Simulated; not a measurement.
# Angle-resolved view of bilayer YBrO, part 3 of 4

How far below the vacuum do the levels of bilayer YBrO lie, and where along the normal do they sit?

DFT, r2SCAN, plane-wave PAW, default files, scalar-relativistic (the session's first sound run).

So far, ionisation potential, upper face (eV): step 3 (relaxing the atoms) 7.66.

## Step 4: Bands by layer (continued)

Shapes are the site's partial DOS without matrix elements, which overweights lines from ligand s bands. Intensity against emission energy less the core level's binding energy, zero at the valence-band maximum; read off at these points; 7 of 10 lines; values in % of the unpolarised maximum:

```csv
emission energy less the core level's binding energy (eV),Br K-beta valence,"Br K-beta valence, E along x","Br K-beta valence, E along y","Br K-beta valence, E along z",Br L3-N1,Y L-beta2,O K
-23.0,0.654,0.628,0.628,0.705,1.07,2.95,0.251
-22.0,0.809,0.771,0.771,0.885,1.51,4.88,0.841
-21.0,0.886,0.849,0.849,0.959,1.88,5.00,1.65
-20.0,0.848,0.824,0.824,0.896,2.11,4.07,0.510
-19.0,0.825,0.809,0.809,0.857,2.70,4.64,0.190
-18.0,0.859,0.846,0.846,0.885,3.90,7.88,0.118
-17.0,0.938,0.926,0.926,0.964,6.24,14.7,0.108
-16.0,1.05,1.04,1.04,1.08,11.4,14.4,0.0948
-15.0,1.20,1.19,1.19,1.23,26.1,9.97,0.0874
-14.0,1.41,1.39,1.39,1.44,74.1,12.2,0.105
-13.0,1.64,1.62,1.62,1.68,85.7,12.5,0.118
-12.0,1.92,1.90,1.90,1.95,31.1,6.66,0.121
-11.0,2.30,2.28,2.28,2.34,12.8,4.13,0.144
-10.0,2.84,2.82,2.82,2.90,6.75,3.42,0.181
-9.0,3.63,3.59,3.59,3.70,4.14,3.49,0.239
-8.0,4.80,4.74,4.74,4.92,2.80,4.16,0.333
-7.0,6.66,6.56,6.56,6.85,2.05,5.68,0.504
-6.0,9.86,9.68,9.68,10.2,1.61,9.02,0.864
-5.0,16.0,15.6,15.6,16.7,1.41,17.7,1.91
-4.0,28.8,28.0,28.0,30.4,1.72,45.3,12.0
-3.0,52.9,51.8,51.8,55.1,2.61,94.1,85.8
-2.0,83.2,81.7,81.7,86.3,2.54,87.0,58.6
-1.2,99.5,98.1,98.1,102,2.35,64.3,65.3
-1.0,99.8,99.2,99.2,101,2.24,59.0,63.9
0.0,72.0,75.3,75.3,65.3,1.07,28.2,10.5
1.0,36.3,38.3,38.3,32.2,0.604,11.8,1.30
```

Broadened DOS, unweighted empty DOS against E, zero at the valence-band maximum; read off at these points:

```csv
E (eV),"broadened DOS, unweighted empty DOS (states/eV/cell)"
-0.96,0
-0.66,0
-0.36,0
0.04,0
0.34,0
0.64,0
0.94,0
1.24,0
1.64,0
1.94,0
2.24,0
2.54,0
2.84,0
3.14,1.6e-5
3.54,0.00971
3.84,0.197
4.14,1.05
4.44,2.39
4.74,4.10
4.94,4.59
5.14,3.71
5.44,4.33
5.74,7.99
```

Recipe: projected DOS times atomic cross section and asymmetry factor (linear light, 30° from the polarisation), occupied states only, Fermi edge at 77 K, a Lorentzian width of 0.05 eV growing by 0.05 eV per eV of binding energy, and a resolution of 0.15 eV. Each atom is damped by exp[−depth/(λ cos θ)], θ = 45° from the normal, λ from the universal curve. Curves are cut 10 eV under the photon energy, above any shell that the free atom's threshold puts out of reach, or at the lower edge of the window: 11.2 eV at 21.2 eV, 23.8 eV at 100 eV, 23.8 eV at 1486.7 eV, 23.8 eV at 5414.7 eV and 23.8 eV at 8047.8 eV. Matrix elements of the solid and inelastic losses aren't modelled, nor non-dipole terms, which matter above 3 keV.

Share of each shell in the spectrum's area (%), by photon energy:

```csv
shell,21.2 eV,100 eV,1486.7 eV,5414.7 eV,8047.8 eV
Br 4s,0.0,8.3,12.2,22.9,28.9
Br 4p,58.5,5.7,22.5,18.2,16.2
Y 4p,0.0,6.9,52.9,51.7,48.3
Y 4d,11.3,0.8,2.6,0.6,0.4
O 2s,0.0,20.6,8.3,5.4,5.0
O 2p,30.2,57.4,1.0,0.1,0.1
```

Cross sections used, in Mb an electron:

```csv
shell,21.2 eV,100 eV,1486.7 eV,5414.7 eV,8047.8 eV
Br 4s,-,0.072,0.0013,9.5e-5,3.9e-5
Br 4p,3.2,0.032,8.7e-4,3.2e-5,9.9e-6
Y 4p,-,0.062,0.0021,8.9e-5,2.9e-5
Y 4d,4.2,0.028,4.0e-4,4.7e-6,1.0e-6
O 2s,-,0.26,9.4e-4,2.4e-5,7.3e-6
O 2p,2.7,0.29,6.3e-5,4.6e-7,9.4e-8
```

Regions along c: top from 20.8 to 28.1 Å, middle from 12.5 to 19.2 Å.

States with weight above 0.08 nearest the zero at K of the zone, within the window kept, -3.8 to 6.8 eV (levels that the program groups as degenerate share a row):

```csv
E (eV),"weight, total","weight, top","weight, middle"
-2.12,1.00,0.27,0.34
-1.75,2.00,0.03,1.35
-1.55,1.00,0.45,0.05
-1.54,1.00,0.47,0.03
-1.48,2.00,0.90,0.05
-1.33,2.00,0.31,1.07
-1.22,1.00,0.12,0.38
-1.11,2.00,0.69,0.49
-1.07,1.00,0.08,0.49
-0.89,2.00,0.47,0.32
```

States with weight above 0.08 nearest the zero at Γ of the zone, within the window kept, -3.8 to 6.8 eV (levels that the program groups as degenerate share a row):

```csv
E (eV),"weight, total","weight, top","weight, middle"
-2.50,2.00,0.50,0.12
-2.26,1.00,0.27,0.22
-1.67,1.00,0.26,0.30
-1.24,1.00,0.28,0.38
-0.55,1.00,0.30,0.14
-0.28,1.00,0.18,0.37
-0.12,2.00,0.06,1.75
-0.04,2.00,0.72,0.51
-0.03,2.00,0.94,0.10
0.00,2.00,0.28,1.34
```

States with weight above 0.08 nearest the zero at M of the zone, within the window kept, -3.8 to 6.8 eV (levels that the program groups as degenerate share a row):

```csv
E (eV),"weight, total","weight, top","weight, middle"
-1.25,1.00,0.25,0.02
-1.25,1.00,0.25,0.02
-1.03,1.00,0.18,0.26
-0.95,1.00,0.41,0.08
-0.88,1.00,0.01,0.96
-0.87,1.00,0.31,0.23
-0.79,1.00,0.10,0.49
-0.76,1.00,0.48,0.03
-0.75,1.00,0.49,0.01
-0.69,1.00,0.02,0.93
```

The largest force component on a free atom is 0.033 eV/Å, a little over the usual target of 0.03 eV/Å.

## Step 5: With spin–orbit coupling

This step: DFT, r2SCAN, plane-wave PAW, default files, with spin-orbit coupling.

Spin–orbit coupling splits and shifts levels of heavy atoms, so the bands are solved again with spinors.

Input file input.yaml:

```yaml
crystal:
  lattice:
    - [3.8326794257, 0.0, 0.0]
    - [-1.9163397129, 3.3191977472, 0.0]
    - [0.0, 0.0, 31.7173756959]
  atoms:
    - { symbol: Br, position: [0.3333333333, 0.6666666667, 0.7609270682] }
    - { symbol: "Y", position: [0.0, 0.0, 0.7004638139] }
    - { symbol: O, position: [0.6666666667, 0.3333333333, 0.6826616234] }
    - { symbol: O, position: [0.0, 0.0, 0.6291453948] }
    - { symbol: "Y", position: [0.6666666667, 0.3333333333, 0.611351814] }
    - { symbol: Br, position: [0.3333333333, 0.6666666667, 0.5510072236] }
    - { symbol: Br, position: [0.6666666667, 0.3333333333, 0.4489927764] }
    - { symbol: "Y", position: [0.3333333333, 0.6666666667, 0.388648186] }
    - { symbol: O, position: [0.0, 0.0, 0.3708546052] }
    - { symbol: O, position: [0.3333333333, 0.6666666667, 0.3173383766] }
    - { symbol: "Y", position: [0.0, 0.0, 0.2995361861] }
    - { symbol: Br, position: [0.6666666667, 0.3333333333, 0.2390729318] }
kpoints:
  mp_grid: { grid: [12, 12, 1] }
  band_path:
    path:
      - [0.3333333333333, 0.3333333333333, 0.0]
      - [0.0, 0.0, 0.0]
      - [0.5, 0.0, 0.0]
      - [0.3333333333333, 0.3333333333333, 0.0]
    npoints: 20
scf:
  occupations: { method: fermi_dirac, width: 0.02 }
  n_extra_bands: 28
hamiltonian:
  xc: r2scan
  pseudopotentials: { kind: paw_fr }
output:
  forces: true
  write_potential: true
  volumetric_format: []
  fatbands: true
magnetization:
  noncollinear: true
  spin_orbit: true
```

Command:

```sh
dft run input.yaml --threads 4 --pin off --max-ram 8192MiB --backend cpu --events-out ev --progress --plain --runs-dir out
```

Numbers of over 12 decimals in the logs are rounded to 6 here.

The log of the run:

```text
[...]
non-collinear run that drives no moment, with spin-orbit: no starting moment large enough to seed its density (crystal.atoms[].spin), no starting occupations that ask for one, no magnetisation constraint and no magnetic field, so the semilocal B_xc is pinned to zero
Crystal: 12 atoms, lattice volume = 403.490 Å³
Basis set: ecut = 500 eV, 10129 PW (Γ), exchange–correlation on 120×120×960 points (64 copies of the dense FFT grid, shifted against one another)
Bands: 124, of which v1, the nominal top of the filled ones, is band 96 counted from 1 (95 counted from 0)
Symmetry: 12 space group operations + 12 with time reversal
[...]
k-points: 19 of 144
Projection manifold: j_resolved (fully-relativistic pseudo-atomic orbitals)
[...]
SCF iter   1: F=—  HF=-28889.954750 eV  |F-HF|=—  |Δ(HF+E_count)|=         —  Δρ=8.60e-2  dr2=3.79e1  dr2_τ=6.82e-1  dr2_m=0.00e0 (ungated)  ethr=3.10e-3  |M|=0.00e0 ∫|m|=0.00e0 μB  |m|>n=0.0e0 m-floor=0.0e0 τ_xc=0.0e0  β_m=0.30  ⟨swp⟩=7.4  Hψ=6162  notcnv=0  defer=170
[...]
spin=Noncollinear: Resta preconditioning applied to the charge; magnetization (m_x, m_y, m_z) channels mix plain (no charge-response kernel on spin).
SCF iter   2: F=—  HF=-28880.984217 eV  |F-HF|=—  |Δ(HF+E_count)|=    8.97e0  Δρ=3.04e-2  dr2=5.91e0  dr2_τ=1.29e-1  dr2_m=0.00e0 (ungated)  ethr=3.10e-3  |M|=0.00e0 ∫|m|=0.00e0 μB  |m|>n=0.0e0 m-floor=0.0e0 τ_xc=0.0e0  β_m=0.38  ⟨swp⟩=3.3  Hψ=2359  notcnv=0  defer=456
[...]
SCF iter  10: F=-28880.331170 eV  HF=-28880.331170 eV  |F-HF|=3.68e-9  |Δ(HF+E_count)|=   6.81e-8  Δρ=2.06e-6  dr2=1.66e-8  dr2_τ=3.79e-10  dr2_m=0.00e0 (ungated)  ethr=1.04e-10  |M|=0.00e0 ∫|m|=0.00e0 μB  |m|>n=0.0e0 m-floor=0.0e0 τ_xc=0.0e0  ⟨swp⟩=24.1  Hψ=12513  notcnv=0
SCF 1 converged in 10 iterations: F = -28880.331170 eV  dr2 = 1.66e-8
[...]
SCF converged after 10 iterations
Magnetization: |M| = 0.0000 μB,  M = (+0.0000, +0.0000, +0.0000) μB
Absolute magnetization: 0.0000 μB (∫|m|)
  site 0: m = (+0.0000, +0.0000, +0.0000) μB, |m| = 0.0000 μB  (R = 1.21 Å)
  site 1: m = (+0.0000, +0.0000, +0.0000) μB, |m| = 0.0000 μB  (R = 0.93 Å)
  site 2: m = (+0.0000, +0.0000, +0.0000) μB, |m| = 0.0000 μB  (R = 0.93 Å)
  site 3: m = (+0.0000, +0.0000, +0.0000) μB, |m| = 0.0000 μB  (R = 0.93 Å)
  site 4: m = (+0.0000, +0.0000, +0.0000) μB, |m| = 0.0000 μB  (R = 0.93 Å)
  site 5: m = (+0.0000, +0.0000, +0.0000) μB, |m| = 0.0000 μB  (R = 1.21 Å)
  site 6: m = (+0.0000, +0.0000, +0.0000) μB, |m| = 0.0000 μB  (R = 1.21 Å)
  site 7: m = (+0.0000, +0.0000, +0.0000) μB, |m| = 0.0000 μB  (R = 0.93 Å)
  site 8: m = (+0.0000, +0.0000, +0.0000) μB, |m| = 0.0000 μB  (R = 0.93 Å)
  site 9: m = (+0.0000, +0.0000, +0.0000) μB, |m| = 0.0000 μB  (R = 0.93 Å)
  site 10: m = (+0.0000, +0.0000, +0.0000) μB, |m| = 0.0000 μB  (R = 0.93 Å)
  site 11: m = (+0.0000, +0.0000, +0.0000) μB, |m| = 0.0000 μB  (R = 1.21 Å)
Free energy (F): -28880.331170 eV
[...]
Internal energy: -28880.331170 eV  (E = F + TS)
E sigma→0 (E₀):  -28880.331170 eV
Fermi energy:    2.674930 eV
[...]
--- Forces (eV/Å), atoms counted from 1 ---
  atom   1  Br    -0.00000000    -0.00000000     0.03468102
  atom   2  Y      0.00000000     0.00000000     0.02133459
  atom   3  O     -0.00000000    -0.00000000     0.00307730
  atom   4  O      0.00000000     0.00000000     0.00159564
  atom   5  Y     -0.00000000    -0.00000000     0.00905796
  atom   6  Br     0.00000000     0.00000000    -0.00208991
  atom   7  Br    -0.00000000    -0.00000000     0.00208991
  atom   8  Y      0.00000000     0.00000000    -0.00905796
  atom   9  O     -0.00000000    -0.00000000    -0.00159564
  atom  10  O      0.00000000     0.00000000    -0.00307730
  atom  11  Y     -0.00000000     0.00000000    -0.02133459
  atom  12  Br     0.00000000     0.00000000    -0.03468102
  max |Σ_I F_I| component: 1.39e-17 eV/Å
--- Band table (eV; the first three rows and the last of 19) ---
  k-point 0: bands = [... 92 lower, 0.6765, 0.6765, 0.7059, 0.7059, 5.2618, 5.2618, 5.3773, 5.3773, ... 24 higher]
  k-point 1: bands = [... 92 lower, 0.6017, 0.6017, 0.6353, 0.6353, 5.3660, 5.3660, 5.4400, 5.4400, ... 24 higher]
  k-point 2: bands = [... 92 lower, 0.4370, 0.4370, 0.4863, 0.4863, 5.5410, 5.5410, 5.5735, 5.5735, ... 24 higher]
  k-point 18: bands = [... 92 lower, -0.3446, -0.3446, -0.3364, -0.3364, 4.6636, 4.6636, 4.6637, 4.6637, ... 24 higher]
```

It took 17 min on 4 threads of Arm Neoverse V1, shared host; peak memory 5.9 GiB; 69 min of CPU time.

Numbers from this step:

```yaml
free_energy: -28880.3312 eV
fermi_energy: 2.675 eV
gap_on_the_k_mesh: 3.958 eV
gap_on_the_path: 3.958 eV
least_direct_gap_on_the_path: 4.556 eV
valence_top_on_path: 0 eV
ionisation_potential_upper_face: 7.492 eV
upper_vacuum_level_less_the_lowest_empty_level_kohn_sham_affinity: 3.534 eV
ionisation_potential_lower_face: 7.492 eV
```

Electronic bands along the path, in eV, zero at the valence-band maximum; v1 is the highest filled band, c1 the lowest empty one:

```csv
point,v4,v3,v2,v1
K,-1.05,-1.05,-1.04,-1.04
halfway,-0.56,-0.56,-0.53,-0.53
Γ,-0.03,-0.03,0.00,0.00
halfway,-0.47,-0.47,-0.39,-0.39
M,-0.85,-0.85,-0.78,-0.78
halfway,-0.97,-0.97,-0.90,-0.90
K,-1.05,-1.05,-1.04,-1.04
```

The two runs compared:

```csv
quantity,this run,base run,difference
"ionisation potential, upper face (eV)",7.4917,7.6639,-0.172
upper vacuum level less the lowest empty level (Kohn–Sham affinity) (eV),3.534,3.5374,-0.00340
gap on the k-mesh (eV),3.9577,4.1264,-0.169
```

One result that differs is the gap on the k-mesh, 3.96 eV against 4.13 eV.

## Step 6: Maps in the surface zone

This step: DFT, r2SCAN, plane-wave PAW, default files, scalar-relativistic.

Analysers record intensity over the zone at fixed energy, so the same weights are taken on a square grid of wave vectors.

Changes to input.yaml since step 5:

```diff
@@ -20,15 +20,8 @@
   mp_grid: { grid: [12, 12, 1] }
-  band_path:
-    path:
-      - [0.3333333333333, 0.3333333333333, 0.0]
-      - [0.0, 0.0, 0.0]
-      - [0.5, 0.0, 0.0]
-      - [0.3333333333333, 0.3333333333333, 0.0]
-    npoints: 20
 scf:
   occupations: { method: fermi_dirac, width: 0.02 }
-  n_extra_bands: 28
+  n_extra_bands: 14
 hamiltonian:
   xc: r2scan
-  pseudopotentials: { kind: paw_fr }
+  pseudopotentials: { kind: paw }
 output:
@@ -37,5 +30,18 @@
   volumetric_format: []
-  fatbands: true
-magnetization:
-  noncollinear: true
-  spin_orbit: true
+  eigenstates:
+    kpoints:
+      - [0.2838719, -0.2621211, 0.0]
+      - [0.3435492, -0.2919598, 0.0]
+      - [0.4032266, -0.3217984, 0.0]
+      - [0.4629039, -0.3516371, 0.0]
+      - [-0.4774187, -0.3814758, 0.0]
+      - [-0.4177414, -0.4113144, 0.0]
+      # [... 162 more points ...]
+      - [-0.0596773, 0.0298387, 0.0]
+      - [0.0, 0.0, 0.0]
+    e_range: [-3.0, 1.5]
+    unfold:
+      supercell_matrix: [[1, 0, 0], [0, 1, 0], [0, 0, 1]]
+      layers:
+        axis: 3
+        edges: [0.112959, 0.344097, 0.394975, 0.605025, 0.655902, 0.88704]
```

The log of the run:

```text
[...]
Crystal: 12 atoms, lattice volume = 403.490 Å³
Basis set: ecut = 500 eV, 10129 PW (Γ), exchange–correlation on 120×120×960 points (64 copies of the dense FFT grid, shifted against one another)
Bands: 62, of which v1, the nominal top of the filled ones, is band 48 counted from 1 (47 counted from 0)
Symmetry: 12 space group operations
[...]
k-points: 19 of 144
[...]
SCF iter   1: F=—  HF=-28912.687492 eV  |F-HF|=—  |Δ(HF+E_count)|=         —  Δρ=5.52e-3  dr2=1.84e-1  dr2_τ=3.13e-1  ethr=1.77e-3  ⟨swp⟩=8.4  Hψ=5993  notcnv=0  defer=20
[...]
SCF iter   8: F=-28912.910670 eV  HF=-28912.910670 eV  |F-HF|=2.84e-8  |Δ(HF+E_count)|=   4.91e-8  Δρ=4.13e-6  dr2=7.72e-8  dr2_τ=7.24e-9  ethr=1.04e-10  ⟨swp⟩=20.4  Hψ=11346  notcnv=0
SCF 1 converged in 8 iterations: F = -28912.910670 eV  dr2 = 7.72e-8
[...]
SCF converged after 8 iterations
Free energy (F): -28912.910670 eV
[...]
Internal energy: -28912.910670 eV  (E = F + TS)
E sigma→0 (E₀):  -28912.910670 eV
Fermi energy:    2.598450 eV
[...]
--- Forces (eV/Å), atoms counted from 1 ---
  atom   1  Br    -0.00000000    -0.00000000     0.03301319
  atom   2  Y      0.00000000     0.00000000     0.02331350
  atom   3  O     -0.00000000    -0.00000000     0.00304007
  atom   4  O      0.00000000     0.00000000     0.00169810
  atom   5  Y     -0.00000000    -0.00000000     0.00700588
  atom   6  Br     0.00000000     0.00000000    -0.00040555
  atom   7  Br    -0.00000000    -0.00000000     0.00040555
  atom   8  Y      0.00000000     0.00000000    -0.00700588
  atom   9  O     -0.00000000    -0.00000000    -0.00169810
  atom  10  O      0.00000000     0.00000000    -0.00304007
  atom  11  Y     -0.00000000    -0.00000000    -0.02331350
  atom  12  Br     0.00000000     0.00000000    -0.03301319
  max |Σ_I F_I| component: 3.24e-17 eV/Å
--- Band table (eV; the first three rows and the last of 19) ---
  k-point 0: bands = [... 44 lower, 0.5070, 0.5070, 0.5347, 0.5347, 5.2592, 5.3745, 6.2156, 6.2156, ... 10 higher]
  k-point 1: bands = [... 44 lower, 0.4485, 0.4619, 0.4716, 0.5003, 5.3637, 5.4376, 6.1046, 6.1244, ... 10 higher]
  k-point 2: bands = [... 44 lower, 0.2893, 0.3329, 0.3365, 0.3849, 5.5389, 5.5713, 6.0815, 6.1333, ... 10 higher]
  k-point 18: bands = [... 44 lower, -0.5805, -0.5390, -0.3520, -0.3520, 4.6611, 4.6611, 6.1888, 6.1888, ... 10 higher]
```

Wall time 2.4 min (4 threads); peak memory 3.3 GiB.

This step gave:

| Quantity | Value |
| --- | --- |
| free energy | -28912.9107 eV |
| Fermi energy | 2.598 eV |
| gap on the k-mesh | 4.126 eV |
| ionisation potential, upper face | 7.664 eV |
| upper vacuum level less the lowest empty level (Kohn–Sham affinity) | 3.537 eV |
| ionisation potential, lower face | 7.664 eV |

A(k, E = -0.30 eV), top over kx and ky. Zero: valence-band maximum; centre [0, 0, 0]; axes [1, 0, 0], [0, 1, 0].

Ten even steps from '_' (0.07 eV⁻¹) to '@' (2.29 eV⁻¹):
```
**--::______________....::....______________::--**
**--..________________......________________..--**
**--..________________......________________..--**
**--..________________......________________..--**
**--::________________......________________::--**
++--::..____________..::::::..____________..::--++
==::....________....::--==--::....________....::==
::..............::--==**##**==--::..............::
..____......::--==**%%@@@@@@%%**==--::......____..
__________..::==##@@@@@@@@@@@@@@##==::..__________
__________..--++%%@@%%%%@@%%%%@@%%++--..__________
__________..--**@@@@%%%%##%%%%@@@@**--..__________
__________..--**@@@@%%##**##%%@@@@**--..__________
__________..--**@@@@%%%%##%%%%@@@@**--..__________
__________..--++%%@@%%%%@@%%%%@@%%++--..__________
__________..::==##@@@@@@@@@@@@@@##==::..__________
..____......::--==**%%@@@@@@%%**==--::......____..
::..............::--==**##**==--::..............::
==::....________....::--==--::....________....::==
++--::..____________..::::::..____________..::--++
**--::________________......________________::--**
**--..________________......________________..--**
**--..________________......________________..--**
**--..________________......________________..--**
**--::______________....::....______________::--**
```
Columns: kx (Å⁻¹) from -1.17 to 1.17; rows upwards: ky (Å⁻¹) from -1.17 to 1.17.

Levels are drawn here with a half width of 0.2 eV, so heights of A(k,E) don't compare between steps with other widths.

In the map at -0.30 eV the intensity peaks 0.35 Å⁻¹ from the map's centre (the map runs past the first zone), and 31 % of the points pass 30 % of that peak; the grid step of 0.10 Å⁻¹ is coarse against sharp contours.

(Part 3 of 4 ends here.)

[Logs are printed without paths, hosts, clocks, repeated set-up lines and the standing remarks that a program may print on its own settings, such as how far it seeks lower states.]

[Hosts, paths, dates, database ids (printed as entryN), source tags and the programs' standing remarks are cut or masked in the printed files.]

[Maps of the electrostatic potential energy from the program leave out the sawtooth potential of an applied field or a dipole correction, so their vacuum need not be flat; work functions include it.]
